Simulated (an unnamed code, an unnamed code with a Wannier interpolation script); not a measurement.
# From a coarse GW mesh to bands everywhere: AlHO2 (Pmn2_1)

G0W0 gives levels on a mesh alone; what do the bands of AlHO2 (Pmn2_1) look like between the points?

Calculated with the unnamed code; LDA, Wannier functions and G0W0, plane waves, PAW.

## Step 1: The structure

The structure is orthorhombic, space group Pmn2_1 (No. 31). The conventional cell has a = 2.832 Å, b = 4.224 Å, c = 4.712 Å, α = 90.00°, β = 90.00°, γ = 90.00°. Nearest to Al lie 6 O at 1.86 to 2.03 Å. Nearest to H lie 1 O at 1.05 Å. Nearest to O lie 1 H at 1.50 Å and 3 Al at 1.86 to 1.88 Å. Nearest to O lie 1 H at 1.05 Å and 3 Al at 1.96 to 2.03 Å. Farther neighbours and most contacts between anions are not listed.

The cell and positions come from the Crystallography Open Database and are kept as given unless a step says otherwise. The default PAW set here is soft_2. Its files were made with PBE.

## Step 2: LDA bands

Levels along a band path, at the cheap level, show where the edges lie and whether the meshes to come will hold them.

This step: DFT, LDA, plane waves, PAW.

Input file input.yaml:

```yaml
crystal:
  lattice:
    - [2.83203, 0.0, 0.0]
    - [0.0, 4.22417, 0.0]
    - [0.0, 0.0, 4.71247]
  atoms:
    - { symbol: Al, position: [0.0, 0.7251, 0.0] }
    - { symbol: Al, position: [0.5, 0.2749, 0.5] }
    - { symbol: H, position: [0.0, 0.8002, 0.4834] }
    - { symbol: H, position: [0.5, 0.1998, 0.9834] }
    - { symbol: O, position: [0.0, 0.5013, 0.656] }
    - { symbol: O, position: [0.5, 0.4987, 0.156] }
    - { symbol: O, position: [0.0, 0.0008, 0.353] }
    - { symbol: O, position: [0.5, 0.9992, 0.853] }
kpoints:
  mp_grid: { grid: [6, 4, 4] }
  band_path:
    path:
      - [[0.0, 0.0, 0.0], [0.5, 0.0, 0.0], [0.5, 0.5, 0.0], [0.0, 0.5, 0.0], [0.0, 0.0, 0.0], [0.0, 0.0, 0.5], [0.5, 0.0, 0.5], [0.5, 0.5, 0.5], [0.0, 0.5, 0.5], [0.0, 0.0, 0.5]]
      - [[0.5, 0.0, 0.0], [0.5, 0.0, 0.5]]
      - [[0.0, 0.5, 0.0], [0.0, 0.5, 0.5]]
      - [[0.5, 0.5, 0.0], [0.5, 0.5, 0.5]]
    npoints: 10
hamiltonian:
  xc: lda
scf:
  occupations: { method: fermi_dirac, width: 0.02 }
  n_extra_bands: 30
output:
  eigenvalues: true
  fatbands: true
  write_density: true
  write_potential: true
  elf: true
  volumetric_format: npy
```

On the command line:

```sh
$ dft run input.yaml --threads 4 --pin off --max-ram 18432MiB --backend cpu --events-out ev --progress --plain --runs-dir out
```

Numbers of over 12 decimals in the logs are rounded to 6 here.

The log of the run:

```text
scf.n_extra_bands = 30 over 16 filled bands (N_el = 32.0): the run solves 46 bands
Engine: dft, aarch64-unknown-linux-gnu
Pseudopotentials: kind: paw
Pseudopotential: Al, paw, valence charge 3, recommended cutoff 420 eV (normal), Al.paw
Pseudopotential: H, paw, valence charge 1, recommended cutoff 420 eV (normal), H.paw
Pseudopotential: O, paw, valence charge 6, recommended cutoff 420 eV (normal), O.paw
Functional definition: SPW92
  exchange = slater_x
  correlation = pw_c
Crystal: 8 atoms, lattice volume = 56.375 Å³
Basis set: ecut = 420 eV, 1113 PW (Γ)
Bands: 46, of which v1, the nominal top of the filled ones, is band 16 counted from 1 (15 counted from 0)
Symmetry: 4 space group operations
Space group: Pmn21 (ITA 31), of the structure as read, at distance tolerance 3.8e-5 Å
k-points: 36 of 96 (time reversal used)
Non-local potential: Al, projectors of the file, l = 0: 2, l = 1: 2, l = 2: 1
Non-local potential: H, projectors of the file, l = 0: 2, l = 1: 1
Non-local potential: O, projectors of the file, l = 0: 2, l = 1: 2, l = 2: 1
PAW form: soft (Blöchl's): semilocal exchange-correlation on the pseudo side does not see the compensation charge
PAW frozen core: Al, regenerated for the run's functional, and the local potential with it (the file was generated under x = pbe(κ = 0.804, μ = 0.219515), c = pbe(β = 0.066725))
PAW frozen core: O, regenerated for the run's functional, and the local potential with it (the file was generated under x = pbe(κ = 0.804, μ = 0.219515), c = pbe(β = 0.066725))
PAW one-centre angular grid: Al, 110 points (default); XC on 64 Gauss nodes
PAW one-centre angular grid: H, 110 points (default); XC on 64 Gauss nodes
PAW one-centre angular grid: O, 110 points (default); XC on 64 Gauss nodes
Initial density: superposition of atomic densities (neutral atoms: chi_scale 0, normalization atom), corrected by the library's trained network
Initial wavefunctions: pseudopotential atomic-orbital guess
Functional: x = slater, c = lda
SCF iter   1: F=—  HF=-3287.408300 eV  |F-HF|=—  |Δ(HF+E_count)|=         —  Δρ=1.49e-2  dr2=1.08e-1  ethr=1.77e-3  ⟨swp⟩=5.9  Hψ=8487  notcnv=0  defer=309
preconditioner: auto → none  [insulator: Δε(μ)=5.821 eV  Ē_g=26.645 eV  σ=0.020 eV  W_gap=1.00  n_scr=10 (ndim 8)  ℏωp=28.0 eV  f_vac=0.000  D(μ)=0.00/eV (n_scr^D=0)  ε∞_Penn≈2.1]
SCF iter   2: F=—  HF=-3287.378634 eV  |F-HF|=—  |Δ(HF+E_count)|=   2.97e-2  Δρ=5.45e-3  dr2=1.51e-2  ethr=3.38e-4  ⟨swp⟩=2.0  Hψ=2128  notcnv=0  defer=868
SCF iter   3: F=—  HF=-3287.373870 eV  |F-HF|=—  |Δ(HF+E_count)|=   4.76e-3  Δρ=7.23e-4  dr2=1.39e-4  ethr=4.73e-5  ⟨swp⟩=2.1  Hψ=1382  notcnv=0  defer=890
SCF iter   4: F=—  HF=-3287.373831 eV  |F-HF|=—  |Δ(HF+E_count)|=   3.95e-5  Δρ=6.35e-5  dr2=1.60e-6  ethr=4.34e-7  ⟨swp⟩=2.7  Hψ=1385  notcnv=0  defer=890
SCF iter   5: F=—  HF=-3287.373830 eV  |F-HF|=—  |Δ(HF+E_count)|=   7.50e-7  Δρ=1.33e-5  dr2=9.68e-8  ethr=4.99e-9  ⟨swp⟩=2.2  Hψ=1195  notcnv=0  defer=890
SCF iter   6: F=-3287.373830 eV  HF=-3287.373830 eV  |F-HF|=4.40e-9  |Δ(HF+E_count)|=   3.36e-8  Δρ=3.21e-6  dr2=5.17e-9  ethr=3.02e-10  ⟨swp⟩=7.9  Hψ=9093  notcnv=0
SCF 1 converged in 6 iterations: F = -3287.373830 eV  dr2 = 5.17e-9
[...]
NSCF: frozen V_eff on 124 k-points
SCF converged after 6 iterations
Free energy (F): -3287.373830 eV
Harris-Foulkes:  -3287.373830 eV  (|F-HF|=4.40e-9)
Internal energy: -3287.373830 eV  (E = F + TS)
E sigma→0 (E₀):  -3287.373830 eV
Fermi energy:    9.435808 eV
--- Per-component energies (eV) ---
  E_band       = -9.912210
  E_kinetic    = 789.556609
  E_local      = -1359.684540  (includes V_loc(G=0)·N_el)
  E_nonlocal   = 222.206028
  E_hartree    = 479.633116
  E_xc         = -391.860582
  E_vxc        = -461.926395  (∫ρ·V_xc dr)
  E_paw        = -1478.623755  (= ΣΔE_a)
  E_vpaw       = -159.337112  (= ΣTr[D̂ρ^β])
  E_aug_tail   = 0.008197  (compensation charges beyond the density's cutoff)
  E_ewald      = -1549.108022
  E_core_change = 0.499119  (= ΣΔE_core)
  E_smearing   = -0.000000  (= −TS)
  E_closure    = -0.000000  (closes the sum)
  Σ components = -3287.373830   (vs F -3287.373830, Δ=0.00e0)
--- Band table (eV; the first three rows and the last of 36) ---
  k-point 0: bands = [... 12 lower, 5.4135, 5.8752, 6.2387, 6.4517, 12.4173, 15.3862, 15.5326, 16.9966, ... 26 higher]
  k-point 1: bands = [... 12 lower, 5.5053, 5.6676, 5.8683, 6.0466, 13.3383, 15.7092, 16.3698, 16.7732, ... 26 higher]
  k-point 2: bands = [... 12 lower, 5.5216, 5.5216, 5.7137, 5.7137, 15.0144, 15.0144, 17.2107, 17.2107, ... 26 higher]
  k-point 35: bands = [... 12 lower, 4.4621, 4.4621, 5.6902, 5.6902, 15.8526, 15.8526, 16.3614, 16.3614, ... 26 higher]
```

Elapsed: 9.3 s, on 4 threads of Arm Neoverse V1, shared host; peak memory 0.44 GiB.

In the SCF lines HF is the Harris–Foulkes energy and dr2 the Hartree energy of the density residual, in eV; the loop may stop once dr2 is under the threshold and the program's other checks hold. Hψ counts applications of the Hamiltonian.

Numbers from this step:

* filled bands: 16
* gap: 5.966 eV
* valence top at: Γ
* conduction bottom at: Γ
* least direct gap: 5.966 eV

The gap is direct, at Γ.

Electrostatic potential energy in the bc plane at fractional x = 0.000, with atoms of Al and H and O within 0.2 Å of it. With pseudopotentials it is smooth inside the atoms' cores, unlike the true potential.

Ten even steps from '_' (-42 eV) to '@' (12 eV), each cell a mean:
```
@@@@@@@@@@@@@@##**##%%##**##
@@@@@@@@@@@@@@%%**********%%
@@@@@@@@@@@@%%##########%%@@
@@@@@@@@@@##--::==##%%@@@@@@
@@@@@@@@@@==..__..**@@@@@@@@
@@@@@@@@@@++..__::**@@%%@@@@
@@@@@@@@@@##==--++%%**==**%%
++**%%@@@@@@@@%%@@%%==__--++
__::##@@@@@@@@@@@@@@##==--..
__..**@@@@@@@@@@@@@@@@%%--__
..--%%@@@@@@@@@@@@@@@@%%**::
**##@@@@@@@@@@@@%%%%##%%%%##
@@@@@@@@@@@@@@%%##******##%%
@@@@@@@@@@@@@@##****##****##
@@@@@@@@@@@@@@##**##%%##**##
```
Columns run along b (4.2 Å; values clipped at the 3rd and 97th percentile), rows up along c (4.7 Å). Atoms in or near the plane, at fractional coordinates: Al at (0.73, 0.00), H at (0.80, 0.48), O at (0.50, 0.66), O at (0.00, 0.35).

ELF in the bc plane at fractional x = 0.000, with atoms of Al and H and O within 0.2 Å of it. It is the smooth field of the valence electrons, not physical close to the nuclei.

Ten even steps from '_' (0.01) to '@' (0.89), each cell a mean:
```
____________......________..
________..--++****--______..
________--##%%@@@@%%==..____
______..**%%%%%%@@%%++..____
______::##%%**==##@@**..____
....__::**%%**++%%%%++::::..
++==::..==%%%%%%%%##++**##**
%%%%**::..==**##**==**@@@@%%
++%%%%==....::::::..++@@@@##
--##%%++..__________--##%%++
##%%%%==____________::**%%%%
@@%%++..____________..++@@@@
**++::________....____--####
::..__________..________..::
____________________________
```
Columns run along b (4.2 Å), rows up along c (4.7 Å). Atoms in or near the plane, at fractional coordinates: Al at (0.73, 0.00), H at (0.80, 0.48), O at (0.50, 0.66), O at (0.00, 0.35).

## Step 3: Wannier functions (Al:3s Al:3p H:1s O:2p) on 12×8×8

Localised functions give a small Hamiltonian that interpolates between mesh points at no cost.

This step: maximally localised Wannier functions, LDA, plane waves, PAW.

input.yaml, the sections that differ from step 2:

```yaml
kpoints:
  mp_grid: { grid: [6, 4, 4] }
scf:
  occupations: { method: fixed }
  n_extra_bands: 30
output:
  wannier:
    kmesh: [12, 8, 8]
    projections:
      - { species: Al, l: s, shell: 3 }
      - { species: Al, l: p, shell: 3 }
      - { species: H, l: s, shell: 1 }
      - { species: O, l: p, shell: 2 }
    minimise: true
    write_hr: true
    seedname: w
    conv_tol: 1.0e-07
    max_iter: 4000
    disentanglement:
      window: [-1.53, 28.91]
      frozen_window: [-1.53, 16.42]
      conv_tol: 1.0e-08
# crystal, hamiltonian: as in step 2
```

The log of the run:

```text
[...]
Crystal: 8 atoms, lattice volume = 56.375 Å³
Basis set: ecut = 420 eV, 1113 PW (Γ)
Bands: 46, of which v1, the nominal top of the filled ones, is band 16 counted from 1 (15 counted from 0)
Symmetry: 4 space group operations
[...]
k-points: 36 of 96 (time reversal used)
[...]
SCF iter   1: F=—  HF=-3287.408337 eV  |F-HF|=—  |Δ(HF+E_count)|=         —  Δρ=1.49e-2  dr2=1.08e-1  ethr=1.77e-3  ⟨swp⟩=4.9  Hψ=6144  notcnv=0  defer=988
[...]
SCF iter   7: F=-3287.373830 eV  HF=-3287.373830 eV  |F-HF|=9.50e-11  |Δ(HF+E_count)|=   1.03e-8  Δρ=2.59e-6  dr2=1.23e-9  ethr=2.93e-10  ⟨swp⟩=1.0  Hψ=3028  notcnv=0
SCF 1 converged in 7 iterations: F = -3287.373830 eV  dr2 = 1.23e-9
[...]
NSCF: frozen V_eff on 178 k-points
the Wannier pass solved 178 of the 768 points of its mesh, and has the states at the others by symmetry: states obtained by the crystal's operations at points that were solved too leave a residual of 4.25e-13 eV (read by the count's bands and the next), within 1.11e-5 eV
SCF converged after 7 iterations
Free energy (F): -3287.373830 eV
[...]
Internal energy: -3287.373830 eV  (E = F + TS)
E sigma→0 (E₀):  -3287.373830 eV
Fermi energy:    6.451662 eV
[...]
--- Band table (eV; the first three rows and the last of 36) ---
  k-point 0: bands = [... 12 lower, 5.4135, 5.8752, 6.2388, 6.4517, 12.4173, 15.3862, 15.5326, 16.9966, ... 26 higher]
  k-point 1: bands = [... 12 lower, 5.5053, 5.6676, 5.8683, 6.0467, 13.3383, 15.7092, 16.3698, 16.7732, ... 26 higher]
  k-point 2: bands = [... 12 lower, 5.5216, 5.5216, 5.7137, 5.7137, 15.0144, 15.0144, 17.2107, 17.2107, ... 26 higher]
  k-point 35: bands = [... 12 lower, 4.4621, 4.4621, 5.6902, 5.6902, 15.8526, 15.8526, 16.3614, 16.3614, ... 26 higher]
Wannier search: line search 1 of at most 4000: gauge-dependent spread (as the search counts it) 6.1255786 Å², largest recent change 3.6e0 Å² and fall left 1.9e-2 Å² against conv_tol 1.0e-7 Å², 0 stops escaped
```

It took 48 s on 4 threads; peak memory 0.98 GiB; 2.9 min of CPU time.

This step gave:

- gauge-invariant spread: 22.57 Å²
- diagonal spread: 0.09989 Å²
- off-diagonal spread: 2.454 Å²
- total spread: 25.13 Å²
- least projectability: 0.1670
- localisation steps: 25
- disentanglement steps: 3498
- r.m.s. interpolation error: 0.001037 eV
- r.m.s. error near the gap: 0.001495 eV

Near the gap the model misses directly solved bands by 1.5 meV r.m.s. and by 21 meV at most in the window tested. This tests the starting bands, not the corrections carried with them.

Wannier functions, by row:

```csv
function,x (Å),y (Å),z (Å),spread (Å²),nearest atom,distance (Å)
1,0,3.528,0.518,1.83,Al1,0.696
2,1.416,0.696,2.874,1.83,Al2,0.696
3,-0.45,3.165,-0.534,1.793,Al1,0.705
4,0.45,3.165,-0.534,1.793,Al1,0.705
5,0,2.018,0.099,1.833,Al1,1.05
6,0.967,1.059,1.823,1.793,Al2,0.705
7,1.866,1.059,1.823,1.793,Al2,0.705
8,1.416,2.207,2.456,1.833,Al2,1.05
9,0,3.295,2.372,1.218,H3,0.127
10,1.416,0.929,4.728,1.218,H4,0.127
11,0,2.11,3.105,0.74,O5,0.016
12,0,2.098,3.098,0.675,O5,0.021
13,0,2.056,3.109,0.687,O5,0.064
14,1.416,2.114,0.749,0.74,O6,0.016
15,1.416,2.126,0.742,0.675,O6,0.021
16,1.416,2.169,0.753,0.687,O6,0.064
17,0,0.092,1.585,0.604,O7,0.119
18,0,-0.039,1.667,0.68,O7,0.043
19,0,0.017,1.704,0.71,O7,0.043
20,1.416,4.132,3.941,0.604,O8,0.119
21,1.416,4.264,4.023,0.68,O8,0.043
22,1.416,4.207,4.06,0.71,O8,0.043
```

Frozen up to 9.97 eV; above it the model need not follow the bands. Electronic bands along the path, in eV, zero at the valence-band top:

```csv
point,band 13,band 14,band 15,band 16,band 17,band 18,band 19,band 20
Γ,-1.04,-0.58,-0.21,0.00,5.97,8.93,9.08,10.59
halfway,-2.30,-1.81,-0.51,-0.47,8.02,10.52,11.42,12.51
X,-2.29,-2.29,-1.19,-1.19,10.72,10.72,11.43,11.43
halfway,-2.30,-2.30,-0.73,-0.73,10.65,10.65,11.57,11.57
S,-1.68,-1.68,-0.61,-0.61,10.69,10.69,11.43,11.43
halfway,-1.47,-1.38,-1.15,-0.18,9.62,10.05,10.43,10.73
Y,-1.43,-0.98,-0.74,-0.07,8.21,8.63,8.92,9.03
halfway,-1.30,-1.08,-0.64,-0.06,6.98,8.86,9.29,9.34
Γ,-1.04,-0.58,-0.21,0.00,5.97,8.93,9.08,10.59
halfway,-0.95,-0.78,-0.58,-0.41,6.89,9.26,9.92,10.46
Z,-0.93,-0.93,-0.74,-0.74,8.56,8.56,11.35,11.35
halfway,-1.51,-1.51,-0.77,-0.77,9.58,9.58,11.61,11.61
U,-1.68,-1.68,-0.66,-0.66,9.74,9.74,9.96,9.96
halfway,-1.50,-1.50,-0.68,-0.68,8.96,8.96,10.27,10.27
R,-1.99,-1.99,-0.76,-0.76,9.40,9.40,9.91,9.91
halfway,-1.87,-1.87,-0.79,-0.79,9.92,9.92,10.37,10.37
T,-1.31,-1.31,-1.06,-1.06,9.35,9.35,9.63,9.63
halfway,-0.94,-0.94,-0.79,-0.79,8.64,8.64,11.01,11.01
Z,-0.93,-0.93,-0.74,-0.74,8.56,8.56,11.35,11.35
jump to X,-2.29,-2.29,-1.19,-1.19,10.72,10.72,11.43,11.43
halfway,-1.80,-1.80,-1.01,-1.01,10.31,10.31,10.75,10.75
U,-1.68,-1.68,-0.66,-0.66,9.74,9.74,9.96,9.96
jump to Y,-1.43,-0.98,-0.74,-0.07,8.21,8.63,8.92,9.03
halfway,-1.38,-1.14,-0.91,-0.46,8.67,9.11,9.23,9.27
T,-1.31,-1.31,-1.06,-1.06,9.35,9.35,9.63,9.63
jump to S,-1.68,-1.68,-0.61,-0.61,10.69,10.69,11.43,11.43
```

The same for Kohn-Sham, solved directly:

```csv
point,band 13,band 14,band 15,band 16,band 17,band 18,band 19,band 20
Γ,-1.04,-0.58,-0.21,0.00,5.97,8.93,9.08,10.54
X,-2.29,-2.29,-1.19,-1.19,10.57,10.57,10.94,10.94
S,-1.68,-1.68,-0.61,-0.61,10.60,10.60,11.16,11.16
Y,-1.43,-0.98,-0.74,-0.07,8.21,8.63,8.92,9.03
Γ,-1.04,-0.58,-0.21,0.00,5.97,8.93,9.08,10.54
Z,-0.93,-0.93,-0.74,-0.74,8.56,8.56,10.76,10.76
U,-1.68,-1.68,-0.66,-0.66,9.74,9.74,9.96,9.96
R,-1.99,-1.99,-0.76,-0.76,9.40,9.40,9.91,9.91
T,-1.31,-1.31,-1.06,-1.06,9.35,9.35,9.63,9.63
Z,-0.93,-0.93,-0.74,-0.74,8.56,8.56,10.76,10.76
X,-2.29,-2.29,-1.19,-1.19,10.57,10.57,10.94,10.94
U,-1.68,-1.68,-0.66,-0.66,9.74,9.74,9.96,9.96
Y,-1.43,-0.98,-0.74,-0.07,8.21,8.63,8.92,9.03
T,-1.31,-1.31,-1.06,-1.06,9.35,9.35,9.63,9.63
```

(Part 1 of 2 ends here.)

[Paths, hosts, dates, memory and timing lines, banners, echoed tables and standing remarks are left out of the program output.]

[Logs are printed without paths, hosts, clocks, repeated set-up lines and the standing remarks that a program may print on its own settings, such as how far it seeks lower states.]

[Runs of the session that timed out or met a known fault of the program may be left out.]

[Hosts, paths, dates, database ids (printed as entryN), source tags and the programs' standing remarks are cut or masked in the printed files.]
